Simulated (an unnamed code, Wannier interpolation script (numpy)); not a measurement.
# VIr: Hall response under strain, part 2 of 2

How sensitive is the Hall response of VIr to the lattice?

unnamed code; PBE, plane waves, spinors with spin–orbit coupling; Wannier interpolation.

So far. Step 7 (Berry-phase sums): The model follows the run's bands within 1.5 eV of the Fermi energy to 16 meV r.m.s. and 106 meV at worst, inside the 50 and 400 meV that were set as limits. Step 7 (Berry-phase sums): On the meshes from coarse to fine the spin Hall component z:xy at 100 K reads 127, 161 and 175 (hbar/e) S/cm. The last step changes it by about 8 %.

## 8. SCF on spinors, the unnamed code

Level of this step: PBE plane-wave DFT on spinors with spin-orbit coupling, PAW potentials (unnamed code).

The cell is changed (volume strain -0.060, counted from the unstrained cell), and the chain is run anew.

The cell differs from the one that the last finished run ended in (a 2.827 → 2.713 Å, b 2.827 → 2.713 Å, c 3.505 → 3.576 Å).

Input file input.yaml:

```yaml
crystal:
  lattice:
    - [2.71319615, 0.0, 0.0]
    - [0.0, 2.71319615, 0.0]
    - [0.0, 0.0, 3.57646888]
  atoms:
    - { symbol: V, position: [0.5, 0.5, 0.5] }
    - { symbol: Ir, position: [0.0, 0.0, 0.0] }
kpoints:
  mp_grid: { grid: [8, 8, 6] }
  band_path:
    path:
      - [0.0, 0.0, 0.0]
      - [0.0, 0.5, 0.0]
      - [0.5, 0.5, 0.0]
      - [0.0, 0.0, 0.0]
      - [0.0, 0.0, 0.5]
      - [0.0, 0.5, 0.5]
    npoints: 15
scf:
  occupations: { method: fermi_dirac, width: 0.05 }
  n_extra_bands: 24
  max_iter: 120
hamiltonian:
  xc: pbe
magnetization:
  noncollinear: true
  spin_orbit: true
output:
  write_bands: true
  eigenvalues: true
checkpoint:
  write: ck
```

On the command line:

```
> dft run input.yaml --threads 4 --pin off --max-ram 9216MiB --backend cpu --events-out ev --progress --plain --runs-dir out
```

Numbers of over 12 decimals in the logs are rounded to 6 here.

The program printed:

```text
[...]
Crystal: 2 atoms, lattice volume = 26.328 Å³
Basis set: ecut = 420 eV, 519 PW (Γ)
Bands: 54, of which v1, the nominal top of the filled ones, is band 30 counted from 1 (29 counted from 0)
Symmetry: 16 space group operations + 16 with time reversal
[...]
k-points: 60 of 384
Projection manifold: j_resolved (fully-relativistic pseudo-atomic orbitals)
[...]
k-point 0: bands = [... 26 lower, 21.8520, 21.8520, 22.4029, 22.4029, 23.8298, 23.8298, 25.1122, 25.1122, ... 20 higher]
  k-point 1: bands = [... 26 lower, 21.6102, 21.6102, 22.4534, 22.4534, 23.5136, 23.5136, 24.7882, 24.7882, ... 20 higher]
  k-point 2: bands = [... 26 lower, 21.1014, 21.1014, 22.1480, 22.1480, 22.6590, 22.6590, 23.4913, 23.4913, ... 20 higher]
  k-point 59: bands = [... 26 lower, 21.0105, 21.0105, 21.7359, 21.7359, 23.8501, 23.8501, 24.5102, 24.5102, ... 20 higher]
[key lines of the parts left out:]
SCF converged after 10 iterations
Magnetization: |M| = 0.0000 μB,  M = (+0.0000, +0.0000, +0.0000) μB
Free energy (F): -14880.620428 eV
Fermi energy:    22.497619 eV
```

Wall time 4 s (4 threads of AMD EPYC 9R14 (Zen 4), shared host); peak memory 0.61 GiB.

Numbers from this step:

- Fermi energy: 22.50 eV

The run, held to time reversal, converged; its Fermi energy lies at 22.50 eV on this program's zero.

## 9. Wannier functions

The Wannier step is made anew for this run.

Trial orbitals: V 4s, V 4p, V 3d, Ir 6s, Ir 6p and Ir 5d (36 spinor functions). The windows are counted from the Fermi energy of the run before: outer to 44.6 eV above it, frozen to 3.0 eV.

input.yaml, the sections that differ from step 8:

```yaml
kpoints:
  mp_grid: { grid: [8, 8, 6] }
checkpoint:
  read: ck
output:
  wannier:
    kmesh: [5, 5, 4]
    projections:
      - { species: V, l: s, shell: 4 }
      - { species: V, l: p, shell: 4 }
      - { species: V, l: d, shell: 3 }
      - { species: Ir, l: s, shell: 6 }
      - { species: Ir, l: p, shell: 6 }
      - { species: Ir, l: d, shell: 5 }
    seedname: w
    disentanglement: { window: [12.98, 67.12], frozen_window: [12.98, 25.5] }
# crystal, scf, hamiltonian, magnetization: as in step 8
```

The program printed:

```text
[...]
Crystal: 2 atoms, lattice volume = 26.328 Å³
Basis set: ecut = 420 eV, 519 PW (Γ)
Bands: 54, of which v1, the nominal top of the filled ones, is band 30 counted from 1 (29 counted from 0)
Symmetry: 16 space group operations + 16 with time reversal
[...]
k-points: 60 of 384
Projection manifold: j_resolved (fully-relativistic pseudo-atomic orbitals)
[...]
k-point 0: bands = [... 26 lower, 21.8520, 21.8520, 22.4029, 22.4029, 23.8298, 23.8298, 25.1122, 25.1122, ... 20 higher]
  k-point 1: bands = [... 26 lower, 21.6102, 21.6102, 22.4534, 22.4534, 23.5136, 23.5136, 24.7882, 24.7882, ... 20 higher]
  k-point 2: bands = [... 26 lower, 21.1015, 21.1015, 22.1480, 22.1480, 22.6590, 22.6590, 23.4913, 23.4913, ... 20 higher]
  k-point 59: bands = [... 26 lower, 21.0105, 21.0105, 21.7359, 21.7359, 23.8501, 23.8501, 24.5102, 24.5102, ... 20 higher]
[key lines of the parts left out:]
SCF converged after 3 iterations
Magnetization: |M| = 0.0000 μB,  M = (+0.0000, +0.0000, +0.0000) μB
Free energy (F): -14880.620428 eV
Fermi energy:    22.497620 eV
```

It took 13 s on 4 threads; peak memory 0.89 GiB.

The run wrote the overlaps, projections and energies for the next step.

## 10. Interpolation on dense meshes

The script again builds its own model from the overlaps and sums it.

Input file berry.in:

```
seed = w
model = projections
fermi_energy = 22.49762
temperature = 100
threads = 4
electrons = 14
meshes = 20 20 16  45 45 36  65 65 52
reduce_mesh = true
outer_window = 12.98 65.91
frozen_window = 12.98 25.50
subspace_iterations = 15
spread_steps = 150
start = atomic
l_leaves_out = 2 5  # p shells of the metals
broadening = 0.2
bands_file = bands.tsv
path = 0 0 0  0 0.5 0  0.5 0.5 0  0 0 0  0 0 0.5  0 0.5 0.5
check_window = 1.5
```

On the command line:

```
> python berry.py berry.in
```

The program printed:

```text
Wannier interpolation of Berry-phase quantities

 bands 88, functions 36, k-points 100 (5 5 4), neighbours 6
 states in the outer window: 64 to 70; frozen: 20 to 24
 subspace: Omega_I = 27.9742 A^2 after 15 iterations; least singular value of the projections 3.45e-02; spread descent 150 steps; share on the trial orbitals 0.9891
 total spread 35.8423 A^2
   n      centre (A)                     spread (A^2)
   1    0.6898    1.3773    1.7892     1.1406
   2    2.0228    1.3596    1.7872     1.1409
   3    1.3564    1.3580    1.1084     1.1004
   4    1.3569    1.3584    2.4682     1.1073
   5    2.0223    1.3451    1.7886     1.1386
   6    0.6906    1.3622    1.7875     1.1407
[...]
sums are averaged over 32 operations of the point group (16 with time reversal)
 Fermi level of the model for 14 electrons at 100 K: 22.5205 eV (+23 meV from the typed one)

 bands on the path within 1.5 eV of the Fermi level: miss against the run's own, r.m.s. 18.7 meV, largest 120 meV (1020 levels)
 model ready after 18 s

 anomalous Hall conductivity at the Fermi level (S/cm)
   mesh            T = 0: yz          zx          xy    |  T: yz          zx          xy       seconds   points summed
   20   20   16          0.0         0.0         0.0  |         0.0         0.0         0.0       3.1      6400
   45   45   36          0.0         0.0         0.0  |         0.0         0.0         0.0       3.7      7500
   65   65   52          0.0         0.0         0.0  |         0.0         0.0         0.0       9.1     19600
 mesh 20 20 16: spin Hall z:xy x:yz y:zx      51.7     285.7     207.6; orbital    4254.8    3541.9    2550.7; Nernst   0.000   0.000   0.000
 mesh 45 45 36: spin Hall z:xy x:yz y:zx      25.3     273.9     203.9; orbital    4266.4    3552.0    2536.2; Nernst   0.000   0.000   0.000
 mesh 65 65 52: spin Hall z:xy x:yz y:zx      28.0     278.7     212.6; orbital    4262.8    3542.4    2533.1; Nernst   0.000   0.000   0.000
 largest part removed by the averaging on the shifted mesh 20 20 16 (noise of model and mesh): ahc 14, shc 49, ohc 34

 at the Fermi level, T = 100 K: states below 14.001, density of states 2.041 /eV a cell
[...]
plasma energies xx yy zz (eV):    7.694    7.694    6.700
[...]
spin Hall conductivity ((hbar/e) S/cm); rows current, columns field
   x         0.0        0.0        0.0
             0.0        0.0      278.7
             0.0     -212.6        0.0
   y         0.0        0.0     -278.7
             0.0        0.0        0.0
           212.6        0.0        0.0
   z         0.0       28.0        0.0
           -28.0        0.0        0.0
             0.0        0.0        0.0
 orbital (atom-centred) Hall conductivity ((hbar/e) S/cm); rows current, columns field
   x         0.0        0.0        0.0
             0.0        0.0     3542.4
             0.0    -2533.1        0.0
   y         0.0        0.0    -3542.4
             0.0        0.0        0.0
          2533.1        0.0        0.0
   z         0.0     4262.8        0.0
         -4262.8        0.0        0.0
             0.0        0.0        0.0
[...]
done after 34 s
```

Run time: 34 s. Hardware: 4 threads; peak memory 0.44 GiB; 88 s of CPU time.

Counting electrons on the dense mesh moves the Fermi energy by +23 meV from the typed one; the mesh and smearing of the self-consistent run and the miss of the model all enter. All sums of the script use the moved value.

The model follows the run's bands within 1.5 eV of the Fermi energy to 19 meV r.m.s. and 120 meV at worst, inside the 50 and 400 meV that were set as limits.

On the meshes from coarse to fine the spin Hall component z:xy at 100 K reads 52, 25 and 28 (hbar/e) S/cm. The value is small, and the last step changes it by about 3.

## 11. The runs together

```
                 run  spin Hall conductivity ((hbar/e) S/cm)  miss along the path near the Fermi energy, r.m.s. (eV)  core-minutes
          unstrained                                      50                                                  0.0166           3.5
 axial strain -0.040                                     175                                                  0.0157           3.3
volume strain -0.060                                      28                                                  0.0187           3.4
```

The runs together, line z:xy. The spin Hall conductivity, z:xy by shift of the Fermi energy, zero at the neutral filling; values in (hbar/e) S/cm:

```
shift of the Fermi energy (eV)  unstrained  axial strain -0.040  volume strain -0.060
                         -1.50        72.4                  -40                 -60.6
                         -1.40         7.9                 33.7                  -127
                         -1.35       -27.6                 59.2                  -160
                         -1.25       -99.2                  153                 -14.8
                         -1.20       -69.7                  144                   136
                         -1.10         164                 99.2                   303
                         -1.00         346                 92.1                  47.5
                         -0.95         246                 -180                 -86.3
                         -0.85       -34.2                 -338                  -215
                         -0.75        -162                 -473                  -278
                         -0.70        -197                 -196                  -222
                         -0.60        -142                -26.4                  -100
                         -0.55       -76.7                 12.8                  -104
                         -0.45        15.1                  137                 -11.2
                         -0.35        -0.8                  202                 -11.9
                         -0.30         7.5                  212                  20.5
                         -0.20        82.4                  210                  75.7
                         -0.10         101                  196                   110
                         -0.05        76.2                  185                  56.4
                          0.00        50.2                  175                    28
                          0.05         6.8                 48.6                 -16.1
                          0.10       -36.4                 -111                 -44.1
                          0.20        54.1                  164                    38
                          0.30         130                  342                   103
                          0.35         182                  450                   144
                          0.45         297                  511                   246
                          0.55         378                  566                   352
                          0.60         400                  468                   380
                          0.70         456                  420                   411
                          0.75         544                  519                   443
                          0.85         437                  337                   550
                          0.95         352                  262                   357
                          1.00         351                  451                   333
                          1.10         351                  924                   314
                          1.20         445                 1177                   316
                          1.25         601                  979                   316
                          1.35         714                 1000                   626
                          1.40         611                 1088                   695
                          1.50         685                 1332                   608
```

The three components z:xy, x:yz and y:zx, in (ħ/e) S/cm:

```
                 run  z:xy  x:yz  y:zx
          unstrained    50   250   204
 axial strain -0.040   175   111   121
volume strain -0.060    28   279   213
```

## 12. What came out

| Item | Value |
| --- | --- |
| spin Hall conductivity z:xy, unstrained | 50 (hbar/e) S/cm, in doubt |
| spin Hall conductivity z:xy, axial strain -0.040 | 175 (hbar/e) S/cm |
| spin Hall conductivity z:xy, volume strain -0.060 | 28 (hbar/e) S/cm, in doubt |

**Reading.** The component that moves most, x:yz, spans 111 to 279 (ħ/e) S/cm over the 3 runs whose values stand, and z:xy spans 28 to 175. Atoms moved with the cell and were not relaxed. In doubt for unstrained: the spin Hall value (on the coarsest mesh the averaging over the point group removed a part that isn't small against it). In doubt for volume strain -0.060: the spin Hall value (on the coarsest mesh the averaging over the point group removed a part that isn't small against it). The key l_leaves_out is set in some of the runs alone, so the orbital Hall values in their logs rest on different operators. Axial strain changes the main axis by the stated share at fixed volume. Only the intrinsic part is computed; wherever there are carriers, scattering adds side-jump and skew parts of either sign.

[Logs and program files are shortened in this print: banners, set-up blocks, solver, clock and traceback lines can be left out without a mark of their own.]

[Logs are printed without paths, hosts, clocks, repeated set-up lines and the standing remarks that a program may print on its own settings, such as how far it seeks lower states.]

[Hosts, paths, dates, database ids (printed as entryN), source tags and the programs' standing remarks are cut or masked in the printed files.]

[Where a cell is said to come from a database of computed structures, the database is the Materials Project.]

[Lattice constants of own cells that a recipe calls measured were typed without a cited source.]
